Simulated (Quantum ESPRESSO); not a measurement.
# Magnetic state of BaMn2As2 from several starts, part 2 of 2

Aim: find out which collinear order of BaMn2As2 costs least.

Quantum ESPRESSO 7.5; PBE; plane waves with GBRV 1.5 PBE potentials, no spin-orbit coupling.

So far, absolute magnetization (μB): step 2 (run 1 (ferro ++)) 8.20.

## Step 3: Run 2, typed as antiferro +−

Contents of pw.py:

```python
from ase import Atoms
from ase.calculators.espresso import Espresso, EspressoProfile

atoms = Atoms(['Ba', 'Mn', 'Mn', 'As', 'As'],
    cell=[[-2.13183975, 2.13183975, 6.69048552],
         [2.13183975, -2.13183975, 6.69048552],
         [2.13183975, 2.13183975, -6.69048552]],
    scaled_positions=[[0.0, 0.0, 0.0],
         [0.75, 0.25, 0.5],
         [0.25, 0.75, 0.5],
         [0.63807672, 0.63807672, 0.0],
         [0.36192328, 0.36192328, 0.0]],
    pbc=True,
    magmoms=[0.0, 3.5, -3.5, 0.0, 0.0])
input_data = {
    'control': {'calculation': 'scf', 'prefix': 'pwscf', 'outdir': './tmp', 'disk_io': 'nowf'},
    'system': {'ecutwfc': 40.0, 'ecutrho': 280.0, 'nbnd': 34, 'occupations': 'smearing', 'smearing': 'fd', 'degauss': 0.00999582, 'nspin': 2},
    'electrons': {'conv_thr': 1e-08, 'electron_maxstep': 150, 'mixing_beta': 0.3},
}
atoms.calc = Espresso(
    profile=EspressoProfile(command='mpirun -n 4 pw.x -nk 4', pseudo_dir='pseudo'),
    pseudopotentials={'As': 'as_pbe_v1.uspp.F.UPF', 'Mn': 'mn_pbe_v1.5.uspp.F.UPF', 'Ba': 'ba_pbe_v1.uspp.F.UPF'},
    input_data=input_data,
    kpts=(10, 10, 10),
    koffset=(0, 0, 0))
atoms.get_potential_energy()
energy = atoms.calc.results['free_energy']
print(f'free energy: {energy:.6f} eV')
print('site moments (muB):', atoms.get_magnetic_moments().round(3))
```

Contents of espresso.pwi:

```
&CONTROL
   calculation      = 'scf'
   outdir           = './tmp'
   prefix           = 'pwscf'
   disk_io          = 'nowf'
   pseudo_dir       = 'pseudo'
/
&SYSTEM
   nbnd             = 34
   ecutwfc          = 40.0
   ecutrho          = 280.0
   occupations      = 'smearing'
   degauss          = 0.00999582
   smearing         = 'fd'
   nspin            = 2
   starting_magnetization(1) = 0.0
   starting_magnetization(2) = 3.5
   starting_magnetization(3) = -3.5
   starting_magnetization(4) = 0.0
   ntyp             = 4
   nat              = 5
   ibrav            = 0
/
&ELECTRONS
   electron_maxstep = 150
   conv_thr         = 1e-08
   mixing_beta      = 0.3
/
&IONS
/
&CELL
/
&FCP
/
&RISM
/
ATOMIC_SPECIES
Ba  137.327 ba_pbe_v1.uspp.F.UPF
Mn  54.938044 mn_pbe_v1.5.uspp.F.UPF
Mn1 54.938044 mn_pbe_v1.5.uspp.F.UPF
As  74.921595 as_pbe_v1.uspp.F.UPF

K_POINTS automatic
10 10 10  0 0 0

CELL_PARAMETERS angstrom
-2.13183975000000 2.13183975000000 6.69048552000000
2.13183975000000 -2.13183975000000 6.69048552000000
2.13183975000000 2.13183975000000 -6.69048552000000

ATOMIC_POSITIONS angstrom
Ba  0.0000000000 0.0000000000 0.0000000000  
Mn  0.0000000000 2.1318397500 3.3452427600  
Mn1 2.1318397500 0.0000000000 3.3452427600  
As  -0.0000000000 0.0000000000 8.5380861116  
As  -0.0000000000 0.0000000000 4.8428849284
```

Run with:

```console
$ OMP_NUM_THREADS=1 python3 pw.py > pw.log
```

Output:

```text
[banner, memory and clock lines left out]
free energy: -7802.559953 eV
site moments (muB): [-0.     3.704 -3.704 -0.    -0.   ]

--- espresso.pwo ---
Program PWSCF v.7.5 starts

Warning: card &CELL ignored
Warning: card &FCP ignored
Warning: card &RISM ignored

     Message from routine setup:
     using ibrav=0 with symmetry is DISCOURAGED, use correct ibrav instead

     bravais-lattice index     =            0
     lattice parameter (alat)  =      13.8676  a.u.
     unit-cell volume          =     820.7735 (a.u.)^3
     number of atoms/cell      =            5
     number of atomic types    =            4
     number of electrons       =        50.00
     number of Kohn-Sham states=           34
     kinetic-energy cutoff     =      40.0000  Ry
     charge density cutoff     =     280.0000  Ry
     scf convergence threshold =      1.0E-08
     mixing beta               =       0.3000
     number of iterations used =            8  plain     mixing
     Exchange-correlation= SLA  PW   PBE  PBE
                           (   1   4   3   4   0   0   0)

     celldm(1)=  13.867561  celldm(2)=   0.000000  celldm(3)=   0.000000
     celldm(4)=   0.000000  celldm(5)=   0.000000  celldm(6)=   0.000000

     crystal axes: (cart. coord. in units of alat)
               a(1) = (  -0.290505   0.290505   0.911709 )
               a(2) = (   0.290505  -0.290505   0.911709 )
               a(3) = (   0.290505   0.290505  -0.911709 )

     reciprocal axes: (cart. coord. in units 2 pi/alat)
               b(1) = ( -0.000000  1.721142  0.548420 )
               b(2) = (  1.721142 -0.000000  0.548420 )
               b(3) = (  1.721142  1.721142  0.000000 )

     PseudoPot. # 1 for Ba read from file:
     ba_pbe_v1.uspp.F.UPF
     Pseudo is Ultrasoft + core correction, Zval = 10.0

     PseudoPot. # 2 for Mn read from file:
     mn_pbe_v1.5.uspp.F.UPF
     Pseudo is Ultrasoft + core correction, Zval = 15.0

     PseudoPot. # 3 for Mn read from file:
     mn_pbe_v1.5.uspp.F.UPF
     Pseudo is Ultrasoft + core correction, Zval = 15.0

     PseudoPot. # 4 for As read from file:
     as_pbe_v1.uspp.F.UPF
     Pseudo is Ultrasoft + core correction, Zval =  5.0

     atomic species   valence    mass     pseudopotential
     Ba               10.00   137.32700     Ba( 1.00)
     Mn               15.00    54.93804     Mn( 1.00)
     Mn1              15.00    54.93804     Mn( 1.00)
     As                5.00    74.92159     As( 1.00)

     Starting magnetic structure
     atomic species   magnetization
     Ba              0.000
     Mn              0.233
     Mn1            -0.233
     As              0.000

      8 Sym. Ops. (no inversion) found

   Cartesian axes

     site n.     atom                  positions (alat units)
         1        Ba     tau(   1) = (   0.0000000   0.0000000   0.0000000  )
         2        Mn     tau(   2) = (   0.0000000   0.2905048   0.4558547  )
         3        Mn1    tau(   3) = (   0.2905048   0.0000000   0.4558547  )
         4        As     tau(   4) = (  -0.0000000   0.0000000   1.1634810  )
         5        As     tau(   5) = (  -0.0000000   0.0000000   0.6599377  )

     number of k points=   102  Fermi-Dirac smearing, width (Ry)=  0.0100

     Number of k-points >= 100: set verbosity='high' to print them.

     Dense  grid:    64911 G-vectors     FFT dimensions: (  75,  75,  75)

     Smooth grid:    28015 G-vectors     FFT dimensions: (  60,  60,  60)

     Check: negative core charge=   -0.000019
     Generating pointlists ...
     new r_m :   0.1988 (alat units)  2.7563 (a.u.) for type    1
     new r_m :   0.1464 (alat units)  2.0309 (a.u.) for type    2
     new r_m :   0.1464 (alat units)  2.0309 (a.u.) for type    3
     new r_m :   0.1464 (alat units)  2.0309 (a.u.) for type    4

     Initial potential from superposition of free atoms

     starting charge      48.9843, renormalised to      50.0000

     negative rho (up, down):  4.844E-02 4.844E-02
     Starting wfcs are   47 randomized atomic wfcs

     Self-consistent Calculation

     iteration #  1     ecut=    40.00 Ry     beta= 0.30
     Davidson diagonalization with overlap
     ethr =  1.00E-02,  avg # of iterations =  2.0

     negative rho (up, down):  4.677E-02 4.677E-02

     total energy              =    -573.12969599 Ry
     estimated scf accuracy    <       1.31005640 Ry

     total magnetization       =    -0.00 Bohr mag/cell
     absolute magnetization    =     7.44 Bohr mag/cell

     iteration #  2     ecut=    40.00 Ry     beta= 0.30
     Davidson diagonalization with overlap
     ethr =  2.62E-03,  avg # of iterations =  3.0

     negative rho (up, down):  4.637E-02 4.637E-02

     total energy              =    -573.20815606 Ry
     estimated scf accuracy    <       1.83924333 Ry

     total magnetization       =    -0.00 Bohr mag/cell
     absolute magnetization    =     6.38 Bohr mag/cell

     [... further iterations left out ...]

     iteration # 14     ecut=    40.00 Ry     beta= 0.30
     Davidson diagonalization with overlap
     ethr =  3.00E-10,  avg # of iterations =  3.6

     negative rho (up, down):  4.366E-02 4.366E-02

     total energy              =    -573.47762915 Ry
     estimated scf accuracy    <       0.00000010 Ry

     total magnetization       =     0.00 Bohr mag/cell
     absolute magnetization    =     8.29 Bohr mag/cell

     iteration # 15     ecut=    40.00 Ry     beta= 0.30
     Davidson diagonalization with overlap
     ethr =  1.93E-10,  avg # of iterations =  2.1

     negative rho (up, down):  4.366E-02 4.366E-02

     Magnetic moment per site  (integrated on atomic sphere of radius R)
     atom   1 (R=0.199)  charge=  8.0035  magn= -0.0000
     atom   2 (R=0.146)  charge= 13.2970  magn=  3.7038
     atom   3 (R=0.146)  charge= 13.2969  magn= -3.7038
     atom   4 (R=0.146)  charge=  3.0804  magn= -0.0000
     atom   5 (R=0.146)  charge=  3.0804  magn= -0.0000

     End of self-consistent calculation

     Number of k-points >= 100: set verbosity='high' to print the bands.

     the Fermi energy is     9.2473 ev

!    total energy              =    -573.47762917 Ry
     estimated scf accuracy    <          6.8E-09 Ry
     smearing contrib. (-TS)   =      -0.00409960 Ry
     internal energy E=F+TS    =    -573.47352957 Ry

     The total energy is F=E-TS. E is the sum of the following terms:
     one-electron contribution =    -374.10898121 Ry
     hartree contribution      =     203.69254924 Ry
     xc contribution           =    -144.18161308 Ry
     ewald contribution        =    -258.87548453 Ry

     total magnetization       =     0.00 Bohr mag/cell
     absolute magnetization    =     8.29 Bohr mag/cell

     convergence has been achieved in  15 iterations
```

It took 6.4 min on 4 MPI ranks of Arm Neoverse V1, shared host; peak memory 1.3 GiB.

Spin moment in the atom's sphere by atom:

| atom | spin moment in the atom's sphere (μB) |
| --- | --- |
| Ba1 | 0.00 |
| Mn2 | 3.70 |
| Mn3 | -3.70 |
| As4 | 0.00 |
| As5 | 0.00 |

Read from the output:

```
smearing term TS       : 0.05578 eV
magnetization          : 0 μB
absolute magnetization : 8.292 μB
final state            : antiferromagnetic
```

## Step 4: Run 3 (no spin polarisation)

pw.py: that of step 3 with these lines changed.

```diff
@@ -12,7 +12,6 @@
          [0.36192328, 0.36192328, 0.0]],
-    pbc=True,
-    magmoms=[0.0, 3.5, -3.5, 0.0, 0.0])
+    pbc=True)
 input_data = {
     'control': {'calculation': 'scf', 'prefix': 'pwscf', 'outdir': './tmp', 'disk_io': 'nowf'},
-    'system': {'ecutwfc': 40.0, 'ecutrho': 280.0, 'nbnd': 34, 'occupations': 'smearing', 'smearing': 'fd', 'degauss': 0.00999582, 'nspin': 2},
+    'system': {'ecutwfc': 40.0, 'ecutrho': 280.0, 'nbnd': 34, 'occupations': 'smearing', 'smearing': 'fd', 'degauss': 0.00999582},
     'electrons': {'conv_thr': 1e-08, 'electron_maxstep': 150, 'mixing_beta': 0.3},
@@ -28,2 +27 @@
 print(f'free energy: {energy:.6f} eV')
-print('site moments (muB):', atoms.get_magnetic_moments().round(3))
```

Run with:

```console
$ OMP_NUM_THREADS=1 python3 pw.py > pw.log
```

Output:

```text
     [... lines left out ...]
free energy: -7800.240342 eV
--- espresso.pwo ---
Program PWSCF v.7.5 starts
     [... lines left out ...]
     number of atoms/cell      =            5
     [... lines left out ...]
     number of electrons       =        50.00
     number of Kohn-Sham states=           34
     kinetic-energy cutoff     =      40.0000  Ry
     charge density cutoff     =     280.0000  Ry
     scf convergence threshold =      1.0E-08
     [... lines left out ...]
     16 Sym. Ops., with inversion, found
     [... lines left out ...]
     number of k points=   102  Fermi-Dirac smearing, width (Ry)=  0.0100
     [... lines left out ...]
     iteration # 14     ecut=    40.00 Ry     beta= 0.30
     [... lines left out ...]
     the Fermi energy is     8.9257 ev
!    total energy              =    -573.30714093 Ry
     estimated scf accuracy    <          1.3E-09 Ry
     smearing contrib. (-TS)   =      -0.03989787 Ry
     [... lines left out ...]
     convergence has been achieved in  14 iterations
```

The job ended after 3.2 min (4 MPI ranks; peak memory 0.86 GiB; 13 min of CPU time).

This step gave:

- smearing term TS: 0.5428 eV
- final state: non-magnetic (no spin polarisation)

## Step 5: An input with a fault

One input was spoiled on purpose, to see how the program answers.

Contents of pw.in:

```
&CONTROL
  calculation = 'scf'
  prefix = 'pwscf'
  outdir = './tmp'
  pseudo_dir = './pseudo'
  disk_io = 'nowf'
/
&SYSTEM
  ibrav = 0
  nat = 5
  ntyp = 3
  ecutwfc = 40
  ecutrho = 280
  nbnd = 38
  occupations = 'smearing'
  smearing = 'fd'
  degauss = 0.00999582
  nspin = 2
  starting_magnetization(1) = 0
  starting_magnetization(2) = 0.2333
  starting_magnetization(3) = 0
/
&ELECTRONS
  conv_thr = 1d-08
  electron_maxstep = 4
  mixing_beta = 0.3
/
ATOMIC_SPECIES
Ba    137.3270 ba_pbe_v1.uspp.F.UPF
Mn     54.9380 mn_pbe_v1.5.uspp.F.UPF
As     74.9216 as_pbe_v1.uspp.F.UPF
CELL_PARAMETERS angstrom
  -2.1318397545    2.1318397545    6.6904855244
   2.1318397545   -2.1318397545    6.6904855244
   2.1318397545    2.1318397545   -6.6904855244
ATOMIC_POSITIONS crystal
Ba      0.0000000000    0.0000000000    0.0000000000
Mn      0.7500000000    0.2500000000    0.5000000000
Mn      0.2500000000    0.7500000000    0.5000000000
As      0.6380767200    0.6380767200    0.0000000000
As      0.3619232800    0.3619232800    0.0000000000
K_POINTS automatic
10 10 10 0 0 0
```

Run with:

```console
$ OMP_NUM_THREADS=1 mpirun -n 4 pw.x -nk 4 -in pw.in > pw.out
```

Output:

```text
     [... lines left out ...]
Program PWSCF v.7.5 starts
     [... lines left out ...]
     number of atoms/cell      =            5
     [... lines left out ...]
     number of electrons       =        50.00
     number of Kohn-Sham states=           38
     kinetic-energy cutoff     =      40.0000  Ry
     charge density cutoff     =     280.0000  Ry
     scf convergence threshold =      1.0E-08
     [... lines left out ...]
     16 Sym. Ops., with inversion, found
     [... lines left out ...]
     number of k points=   102  Fermi-Dirac smearing, width (Ry)=  0.0100
     [... lines left out ...]
     iteration #  4     ecut=    40.00 Ry     beta= 0.30
     [... lines left out ...]
     estimated scf accuracy    <       0.01337071 Ry
     total magnetization       =     7.28 Bohr mag/cell
     absolute magnetization    =     7.62 Bohr mag/cell
     [... lines left out ...]
     convergence NOT achieved after   4 iterations: stopping
[key lines of the parts left out:]
total energy              =    -573.42384729 Ry
```

It took 1.9 min on 4 MPI ranks; peak memory 0.99 GiB.

Residual by cycle:

cycle, log10 residual and a bar from the least value:
```
        1        1.3 ##########################
        2        1.6 ##############################
        3        0.1 ###########
        4       -0.7
```

No converged result was reached; the numbers in the log don't describe the system.

After 4 cycles the residual stands at 0.18. The cap of 4 cycles in the input ended the loop.

The fault put into the input: too few SCF iterations.

## Step 6: Energies of the orders

An order is kept where moments of 0.15 μB or more survive with the typed signs; meshes match where a doubled cell samples the same k points as the first cell.

Orders:

| start | final state | typed order kept | energy over the lowest (meV a seeded atom) | largest site moment (μB) | net moment (μB a cell of the first run) | mesh matched | CPU time (s) |
| --- | --- | --- | --- | --- | --- | --- | --- |
| ferro ++ | ferromagnetic | yes | 334.1 | 3.617 | 7.787 | yes | 1692 |
| antiferro +- | antiferromagnetic | yes | 0 | 3.704 | 0 | yes | 1534 |
| no spin polarisation | non-magnetic | - | 1160 | 0 | 0 | yes | 756.5 |

## Step 7: Outcome

- lowest state found: antiferromagnetic (from antiferro +-)
- largest site moment: 3.70 μB
- next state with moments: ferromagnetic, 334 meV a seeded atom higher
- state without moments: 1160 meV a seeded atom higher

What this shows: The smearing terms TS of the orders run from 28 to 131 meV a seeded atom, so the differences would change at a smaller width: an order with a larger TS is lowered more by the smearing. This is the lowest of 3 collinear or spinless starts, no proof of the ground state. A computed site moment is spin alone and hangs on the region that is counted: the program's spheres do not touch and miss the tail of the moment. Measured moments hold any orbital part as well, and belong to the order of the sample, which need not be the order of this run. Energies are free energies at an electronic temperature of 1580 K, which lowers moments and differences where the moments are itinerant.

Calculation against experiment:

| quantity | measured | in the sphere |
| --- | --- | --- |
| moment (Mn) (μB) | 3.88 | 3.70 (-4.5 %) |

Measured values from arxiv:1110.4969 (2011).

**Verdict.** The moment is off by -4.5 %. No cell relaxation is part of this session.

[Logs and program files are shortened in this print: banners, set-up blocks, solver, clock and traceback lines can be left out without a mark of their own.]

[Logs are printed without paths, hosts, clocks, repeated set-up lines and the standing remarks that a program may print on its own settings, such as how far it seeks lower states.]

[Hosts, paths, dates, database ids (printed as entryN), source tags and the programs' standing remarks are cut or masked in the printed files.]

[Where a cell is said to come from a database of computed structures, the database is the Materials Project.]
